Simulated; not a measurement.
# YSi2 with a Si vacancy: unfolded bands

How much of the parent's band structure survives the defect in YSi2 with a Si vacancy?

Calculated with an electronic-structure code; DFT, PBEsol, plane-wave PAW, default files, scalar-relativistic.

### Step 1. The host crystal

Symmetry: C2/c, No. 15, monoclinic system. The conventional cell has a = 5.614 Å, b = 5.611 Å, c = 7.798 Å, α = 90.00°, β = 110.28°, γ = 90.00°. Y has 12 Si at 3.04 to 3.17 Å nearest. Nearest to Si lie 3 Si at 2.34 to 2.41 Å and 6 Y at 3.04 to 3.17 Å. Farther neighbours are not listed.

### Step 2. The host crystal

The perfect host is the reference for the supercell.

input.yaml

```yaml
crystal:
  lattice:
    - [2.8069546507, -2.8057498162, 0.0]
    - [2.8069546507, 2.8057498162, 0.0]
    - [-2.7032998195, 0.0, 7.3141666149]
  atoms:
    - { symbol: "Y", position: [0.37445728, 0.62554272, 0.25] }
    - { symbol: "Y", position: [0.62554272, 0.37445728, 0.75] }
    - { symbol: Si, position: [0.7914055, 0.0429954, 0.08513217] }
    - { symbol: Si, position: [0.2085945, 0.9570046, 0.91486783] }
    - { symbol: Si, position: [0.9570046, 0.2085945, 0.41486783] }
    - { symbol: Si, position: [0.0429954, 0.7914055, 0.58513217] }
kpoints:
  mp_grid: { grid: [6, 6, 4] }
scf:
  occupations: { method: fermi_dirac, width: 0.05 }
  n_extra_bands: 4
hamiltonian:
  xc: pbesol
  pseudopotentials: { kind: paw }
output:
  forces: true
  stress: true
```

Started as:

```sh
$ dft run input.yaml --threads 2 --pin off --max-ram 6144MiB --backend cpu --events-out ev --progress --plain --runs-dir out
```

Numbers of over 12 decimals in the logs are rounded to 6 here.

The log of the run:

```text
scf.n_extra_bands = 4 over 19 filled bands (N_el = 38.0): the run solves 23 bands
Engine: dft, aarch64-unknown-linux-gnu
Pseudopotentials: kind: paw
Pseudopotential: Y, paw, valence charge 11, recommended cutoff 420 eV (normal), Y.paw
Pseudopotential: Si, paw, valence charge 4, recommended cutoff 420 eV (normal), Si.paw
Functional definition: PBEsol
  exchange = pbesol_x
  correlation = pbesol_c
Crystal: 6 atoms, lattice volume = 115.207 Å³
Basis set: ecut = 420 eV, 2239 PW (Γ), exchange–correlation on 54×54×108 points (8 copies of the dense FFT grid, shifted against one another)
Bands: 23, of which v1, the nominal top of the filled ones, is band 19 counted from 1 (18 counted from 0)
Symmetry: 4 space group operations
Space group: C2/c (ITA 15), of the structure as read, at distance tolerance 4.9e-5 Å
k-points: 47 of 144
Non-local potential: Y, projectors of the file, l = 0: 3, l = 1: 2, l = 2: 2, l = 3: 1
Non-local potential: Si, projectors of the file, l = 0: 2, l = 1: 2, l = 2: 2
PAW form: soft (Blöchl's): semilocal exchange-correlation on the pseudo side does not see the compensation charge
PAW frozen core: Y, regenerated for the run's functional, and the local potential with it (the file was generated under x = pbe(κ = 0.804, μ = 0.219515), c = pbe(β = 0.066725))
PAW frozen core: Si, regenerated for the run's functional, and the local potential with it (the file was generated under x = pbe(κ = 0.804, μ = 0.219515), c = pbe(β = 0.066725))
PAW one-centre angular grid: Y, 590 points (default); XC on 64 Gauss nodes
PAW one-centre angular grid: Si, 110 points (default); XC on 64 Gauss nodes
Initial density: superposition of atomic densities (neutral atoms: chi_scale 0, normalization atom), corrected by the library's trained network
Initial wavefunctions: pseudopotential atomic-orbital guess
Functional: x = pbesol(κ = 0.804, μ = 0.123457), c = pbesol(β = 0.046)
SCF iter   1: F=—  HF=-10079.919086 eV  |F-HF|=—  |Δ(HF+E_count)|=         —  Δρ=2.18e-3  dr2=9.00e-3  ethr=1.77e-3  ⟨swp⟩=6.6  Hψ=5685  notcnv=0
preconditioner: auto → Kerker (q_TF=auto, 2.268 Å⁻¹)  [metal: Δε(μ)=0.032 eV  Ē_g=6.194 eV  σ=0.050 eV  W_gap=0.16  n_scr=24 (ndim 8)  ℏωp=16.2 eV  f_vac=0.000  D(μ)=2.06/eV (n_scr^D=12)]
SCF iter   2: F=—  HF=-10079.916490 eV  |F-HF|=—  |Δ(HF+E_count)|=   2.60e-3  Δρ=1.27e-3  dr2=2.93e-3  ethr=2.37e-5  ⟨swp⟩=2.1  Hψ=1868  notcnv=0
SCF iter   3: F=—  HF=-10079.915845 eV  |F-HF|=—  |Δ(HF+E_count)|=   6.45e-4  Δρ=1.73e-4  dr2=3.74e-5  ethr=7.71e-6  ⟨swp⟩=2.0  Hψ=1537  notcnv=0
SCF iter   4: F=—  HF=-10079.915868 eV  |F-HF|=—  |Δ(HF+E_count)|=   2.29e-5  Δρ=3.80e-5  dr2=1.34e-6  ethr=9.84e-8  ⟨swp⟩=2.6  Hψ=1935  notcnv=0
iter 5 did not close the SCF: its close was put off for the readings that it lacked (scf_convergence_deferred on its scf_iter line)
SCF iter   5: F=-10079.915868 eV  HF=-10079.915868 eV  |F-HF|=1.14e-8  |Δ(HF+E_count)|=   7.71e-8  Δρ=8.04e-6  dr2=7.97e-8  ethr=3.53e-9  ⟨swp⟩=2.0  Hψ=1699  notcnv=0
SCF iter   6: F=-10079.915868 eV  HF=-10079.915868 eV  |F-HF|=6.73e-10  |Δ(HF+E_count)|=   4.26e-9  Δρ=1.95e-6  dr2=4.03e-9  ethr=2.10e-10  ⟨swp⟩=2.0  Hψ=3480  notcnv=0
SCF 1 converged in 6 iterations: F = -10079.915868 eV  dr2 = 4.03e-9
  greatest PAW one-centre occupation: 0.992 electrons in one spin orbital (limit 2), on the Y atom at site 1 (counted from 0), in its partial waves of l = 0
SCF converged after 6 iterations
Free energy (F): -10079.915868 eV
Harris-Foulkes:  -10079.915868 eV  (|F-HF|=6.73e-10)
Internal energy: -10079.898484 eV  (E = F + TS)
E sigma→0 (E₀):  -10079.907176 eV
Entropy (-TS):   -0.017384 eV (-2.897 meV/atom)
Fermi energy:    10.766161 eV
--- Per-component energies (eV) ---
  E_band       = -139.875270
  E_kinetic    = 778.005775
  E_local      = -1218.594346  (includes V_loc(G=0)·N_el)
  E_nonlocal   = 205.888668
  E_hartree    = 401.919436
  E_xc         = -567.451838
  E_vxc        = -590.663715  (∫ρ·V_xc dr)
  E_paw        = -7542.029329  (= ΣΔE_a)
  E_vpaw       = -118.351254  (= ΣTr[D̂ρ^β])
  E_aug_tail   = 0.000030  (compensation charges beyond the density's cutoff)
  E_ewald      = -2138.060668
  E_core_change = 0.423788  (= ΣΔE_core)
  E_smearing   = -0.017384  (= −TS)
  E_closure    = 0.000000  (closes the sum)
  Σ components = -10079.915868   (vs F -10079.915868, Δ=0.00e0)
--- Forces (eV/Å), atoms counted from 1 ---
  atom   1  Y      0.00000000    -0.07805627     0.00000000
  atom   2  Y      0.00000000     0.07805627     0.00000000
  atom   3  Si    -0.03123677     0.01994081     0.12458854
  atom   4  Si     0.03123677    -0.01994081    -0.12458854
  atom   5  Si     0.03123677     0.01994081    -0.12458854
  atom   6  Si    -0.03123677    -0.01994081     0.12458854
  max |Σ_I F_I| component: 2.78e-17 eV/Å
--- Stress (GPa, compression-positive) ---
       -1.948951       0.000000      -0.300430
        0.000000      -1.795259       0.000000
       -0.300430       0.000000      -3.293403
  P = ⅓ Tr σ = -2.3459 GPa (-23.459 kbar)
```

Elapsed: 3.3 s, on 2 threads of Arm Neoverse V2, shared host; peak memory 0.41 GiB.

This step gave:

```
free energy             : -10079.9159 eV
energy at zero smearing : -10079.9072 eV
smearing term TS        : 0.01738 eV
Fermi energy            : 10.77 eV
symmetry operations     : 4
pressure                : -2.346 GPa
```

Forces of up to 0.13 eV/Å remain, so this geometry is not at rest at this level. At -2.3 GPa the cell is away from the equilibrium volume of this level: left free, it would shrink.

### Step 3. Relaxation

System of this step: Y8Si15. The cell holds 23 atoms: 8 Y and 15 Si. Cell: a = 7.835 Å, b = 7.938 Å, c = 8.873 Å, α = 116.5°, β = 109.6°, γ = 74.8°. It derives from YSi2. How the cell was made: vacancy; removed: Si. Nearest the centre at fractional (0.585, 0.364, 0.521): Si20 at 2.34 Å, Si21 at 2.35 Å, Si11 at 2.41 Å, Y2 at 3.04 Å, Y3 at 3.05 Å, Y1 at 3.06 Å, Y4 at 3.07 Å, Y7 at 3.14 Å.

Atoms near a foreign or missing neighbour move off the ideal sites, so they are relaxed first.

input.yaml

```yaml
crystal:
  lattice:
    - [-0.1036548312, -2.8057498162, -7.3141666149]
    - [-5.6139093014, -5.6114996324, 0.0]
    - [-2.8069546507, 8.4172494486, 0.0]
  atoms:
    - { symbol: "Y", position: [0.75, 0.46861432, 0.31277136] }
    - { symbol: "Y", position: [0.75, 0.96861432, 0.31277136] }
    - { symbol: "Y", position: [0.75, 0.21861432, 0.81277136] }
    - { symbol: "Y", position: [0.75, 0.71861432, 0.81277136] }
    - { symbol: "Y", position: [0.25, 0.78138568, 0.18722864] }
    - { symbol: "Y", position: [0.25, 0.28138568, 0.18722864] }
    - { symbol: "Y", position: [0.25, 0.53138568, 0.68722864] }
    - { symbol: "Y", position: [0.25, 0.03138568, 0.68722864] }
    - { symbol: Si, position: [0.91486783, 0.57321701, 0.10429725] }
    - { symbol: Si, position: [0.91486783, 0.07321701, 0.10429725] }
    - { symbol: Si, position: [0.91486783, 0.32321701, 0.60429725] }
    - { symbol: Si, position: [0.91486783, 0.82321701, 0.60429725] }
    - { symbol: Si, position: [0.08513217, 0.67678299, 0.39570275] }
    - { symbol: Si, position: [0.08513217, 0.17678299, 0.39570275] }
    - { symbol: Si, position: [0.08513217, 0.42678299, 0.89570275] }
    - { symbol: Si, position: [0.08513217, 0.92678299, 0.89570275] }
    - { symbol: Si, position: [0.58513217, 0.613885515, 0.0214977] }
    - { symbol: Si, position: [0.58513217, 0.113885515, 0.0214977] }
    - { symbol: Si, position: [0.58513217, 0.863885515, 0.5214977] }
    - { symbol: Si, position: [0.41486783, 0.636114485, 0.4785023] }
    - { symbol: Si, position: [0.41486783, 0.136114485, 0.4785023] }
    - { symbol: Si, position: [0.41486783, 0.386114485, 0.9785023] }
    - { symbol: Si, position: [0.41486783, 0.886114485, 0.9785023] }
kpoints:
  mp_grid: { grid: [4, 4, 4] }
scf:
  occupations: { method: fermi_dirac, width: 0.05 }
  n_extra_bands: 24
hamiltonian:
  xc: pbesol
  pseudopotentials: { kind: paw }
output:
  forces: true
relax:
  f_tol: 0.04
  max_steps: 40
```

The log of the run:

```text
[...]
Crystal: 23 atoms, lattice volume = 460.828 Å³
Basis set: ecut = 420 eV, 8991 PW (Γ), exchange–correlation on 108×108×120 points (8 copies of the dense FFT grid, shifted against one another)
Bands: 98, of which v1, the nominal top of the filled ones, is band 74 counted from 1 (73 counted from 0)
Symmetry: 1 space group operations
[...]
k-points: 36 of 64 (time reversal used)
[...]
SCF iter   1: F=—  HF=-39697.828333 eV  |F-HF|=—  |Δ(HF+E_count)|=         —  Δρ=2.80e-3  dr2=1.05e-1  ethr=1.77e-3  ⟨swp⟩=6.4  Hψ=15787  notcnv=0  defer=148
[...]
SCF iter   6: F=-39697.798683 eV  HF=-39697.798683 eV  |F-HF|=2.69e-7  |Δ(HF+E_count)|=   9.36e-7  Δρ=7.66e-6  dr2=6.95e-7  ethr=4.57e-9  ⟨swp⟩=2.0  Hψ=8551  notcnv=0
SCF 1 converged in 6 iterations: F = -39697.798683 eV  dr2 = 6.95e-7
[...]
relax step   1: F+E_penalty+E_count = -39697.79868307 eV  Δ(F+E_penalty+E_count) = +0.000e0 eV  max|allowed force component| = 7.227e-1 eV/Å  Δτ_max = 0.0000 Å  (6 SCF iters, dr2 threshold 4.00e-5 eV, accepted)
[...]
iter 1 solved again at ethr=2.74e-4 eV; its pass at ethr=3.10e-3 eV (dr2=4.06e-1 eV) is discarded
[...]
SCF iter   5: F=-39698.047638 eV  HF=-39698.047640 eV  |F-HF|=2.01e-6  |Δ(HF+E_count)|=   2.43e-5  Δρ=2.28e-5  dr2=4.67e-6  ethr=2.21e-8  ⟨swp⟩=2.8  Hψ=12478  notcnv=0
SCF 2 converged in 5 iterations: F = -39698.047638 eV  dr2 = 4.67e-6
relax step   2: F+E_penalty+E_count = -39698.04763768 eV  Δ(F+E_penalty+E_count) = -2.490e-1 eV  max|allowed force component| = 3.618e-1 eV/Å  Δτ_max = 0.1539 Å  (5 SCF iters, dr2 threshold 3.26e-5 eV, accepted)
SCF iter   1: F=—  HF=-39698.148587 eV  |F-HF|=—  |Δ(HF+E_count)|=         —  Δρ=2.61e-3  dr2=1.26e-1  ethr=7.42e-4  ⟨swp⟩=4.0  Hψ=7605  notcnv=0  defer=334
[...]
SCF iter   5: F=-39698.122383 eV  HF=-39698.122384 eV  |F-HF|=1.87e-6  |Δ(HF+E_count)|=   1.92e-5  Δρ=1.90e-5  dr2=4.00e-6  ethr=5.53e-9  ⟨swp⟩=3.0  Hψ=13307  notcnv=0
SCF 3 converged in 5 iterations: F = -39698.122383 eV  dr2 = 4.00e-6
[...]
relax step   3: F+E_penalty+E_count = -39698.12238254 eV  Δ(F+E_penalty+E_count) = -7.474e-2 eV  max|allowed force component| = 1.013e-1 eV/Å  Δτ_max = 0.0856 Å  (5 SCF iters, dr2 threshold 8.18e-6 eV, accepted)
SCF iter   1: F=—  HF=-39698.134571 eV  |F-HF|=—  |Δ(HF+E_count)|=         —  Δρ=1.30e-3  dr2=1.85e-2  ethr=2.48e-4  ⟨swp⟩=3.3  Hψ=6869  notcnv=0  defer=334
[...]
SCF iter   6: F=-39698.130847 eV  HF=-39698.130847 eV  |F-HF|=2.52e-8  |Δ(HF+E_count)|=   7.51e-8  Δρ=1.93e-6  dr2=4.60e-8  ethr=6.76e-11  ⟨swp⟩=4.1  Hψ=10296  notcnv=0
SCF 4 converged in 6 iterations: F = -39698.130847 eV  dr2 = 4.60e-8
relax step   4: F+E_penalty+E_count = -39698.13084693 eV  Δ(F+E_penalty+E_count) = -8.464e-3 eV  max|allowed force component| = 3.066e-2 eV/Å  Δτ_max = 0.0443 Å  (6 SCF iters, accepted)
SCF converged after 6 iterations
Free energy (F): -39698.130847 eV
[...]
Internal energy: -39698.046478 eV  (E = F + TS)
E sigma→0 (E₀):  -39698.088662 eV
Entropy (-TS):   -0.084369 eV (-3.668 meV/atom)
Fermi energy:    10.293769 eV
[...]
--- Forces (eV/Å), atoms counted from 1 ---
  atom   1  Y     -0.00589865     0.00735274    -0.00932092
  atom   2  Y     -0.01778202     0.00292826    -0.02055152
  atom   3  Y     -0.00635181    -0.01036556    -0.00607696
  atom   4  Y      0.01188941    -0.00552223     0.00415960
  atom   5  Y      0.00438493     0.01556419    -0.01985599
  atom   6  Y      0.00513691     0.00592504     0.00040926
  atom   7  Y      0.01449601     0.00785682     0.00300086
  atom   8  Y      0.01303423    -0.00427494    -0.00149025
  atom   9  Si    -0.00627897     0.00762209     0.00993172
  atom  10  Si    -0.01529655     0.01948651     0.02127155
  atom  11  Si    -0.00353834    -0.00037220     0.00905149
  atom  12  Si     0.01056096    -0.00449169     0.00100074
  atom  13  Si     0.00066233     0.00471003     0.02932144
  atom  14  Si    -0.01843083     0.01997754     0.01119317
  atom  15  Si     0.02504092    -0.03066283    -0.01266145
  atom  16  Si     0.00151306    -0.01078630     0.00412966
  atom  17  Si     0.01834914    -0.01626395     0.01357091
  atom  18  Si    -0.01914116     0.01532230     0.01213054
  atom  19  Si    -0.02571160    -0.02175468    -0.02896701
  atom  20  Si     0.02812707     0.02740711    -0.01062344
  atom  21  Si    -0.01405550    -0.02156848     0.00471959
  atom  22  Si    -0.00209139    -0.00143357    -0.02047939
  atom  23  Si     0.00138396    -0.00665865     0.00614396
  max |Σ_I F_I| component: 7.54e-6 eV/Å
--- Relaxed structure (4 steps of the walk, 4 accepted, 0 SCFs on fresh bases) ---
  F+E_penalty+E_count = -39698.13084693 eV   max|allowed force component| = 3.066e-2 eV/Å
  atoms:
    - { symbol: Y, position: [0.756154, 0.471139, 0.310445] }
    - { symbol: Y, position: [0.750950, 0.963053, 0.309871] }
    - { symbol: Y, position: [0.752285, 0.214790, 0.816368] }
    - { symbol: Y, position: [0.750718, 0.725105, 0.815233] }
    - { symbol: Y, position: [0.255226, 0.781604, 0.189043] }
    - { symbol: Y, position: [0.244642, 0.280621, 0.183212] }
    - { symbol: Y, position: [0.241012, 0.534456, 0.688497] }
    - { symbol: Y, position: [0.249794, 0.031691, 0.688261] }
    - { symbol: Si, position: [0.919005, 0.576858, 0.109883] }
    - { symbol: Si, position: [0.918690, 0.073199, 0.108150] }
    - { symbol: Si, position: [0.882553, 0.323548, 0.591058] }
    - { symbol: Si, position: [0.906610, 0.822593, 0.597771] }
    - { symbol: Si, position: [0.104651, 0.678164, 0.402635] }
    - { symbol: Si, position: [0.094638, 0.178724, 0.405440] }
    - { symbol: Si, position: [0.074089, 0.424644, 0.885690] }
    - { symbol: Si, position: [0.084520, 0.926102, 0.893315] }
    - { symbol: Si, position: [0.586440, 0.607909, 0.014194] }
    - { symbol: Si, position: [0.587708, 0.119954, 0.029597] }
    - { symbol: Si, position: [0.572759, 0.864854, 0.519105] }
    - { symbol: Si, position: [0.437396, 0.605883, 0.484455] }
    - { symbol: Si, position: [0.429240, 0.156937, 0.483067] }
    - { symbol: Si, position: [0.403083, 0.387368, 0.975501] }
    - { symbol: Si, position: [0.412704, 0.886918, 0.977712] }
```

Run time: 3.6 min. Hardware: 2 threads; peak memory 1.5 GiB.

Step by step:

```
step  energy less that of the first step (eV)  largest force component (eV/Å)
   1                                   0.0000                          0.7227
   2                                  -0.2490                          0.3618
   3                                  -0.3237                          0.1013
   4                                  -0.3322                          0.0307
```

The atoms that moved most (Å):

```
atom      dx      dy      dz  length
Si20   0.151   0.157  -0.165   0.273
Si11   0.039  -0.023   0.236   0.241
Si21  -0.131  -0.119  -0.105   0.206
Si13  -0.029  -0.004  -0.143   0.146
Si15   0.041  -0.041   0.081   0.100
Si14  -0.039   0.044  -0.070   0.091
Si19   0.003   0.009   0.090   0.091
Si22   0.003   0.001   0.086   0.086
```

Numbers from this step:

```yaml
free_energy: -39698.1308 eV
energy_at_zero_smearing: -39698.0887 eV
smearing_term_ts: 0.08437 eV
fermi_energy: 10.29 eV
symmetry_operations: 1
```

The relaxation ends 14 meV an atom lower, with a largest force component of 0.031 eV/Å.

[end of part 1 of 3]

[Logs are printed without paths, hosts, clocks, repeated set-up lines and the standing remarks that a program may print on its own settings, such as how far it seeks lower states.]

[Hosts, paths, dates, database ids (printed as entryN), source tags and the programs' standing remarks are cut or masked in the printed files.]

[Maps of the electrostatic potential energy from the program leave out the sawtooth potential of an applied field or a dipole correction, so their vacuum need not be flat; work functions include it.]
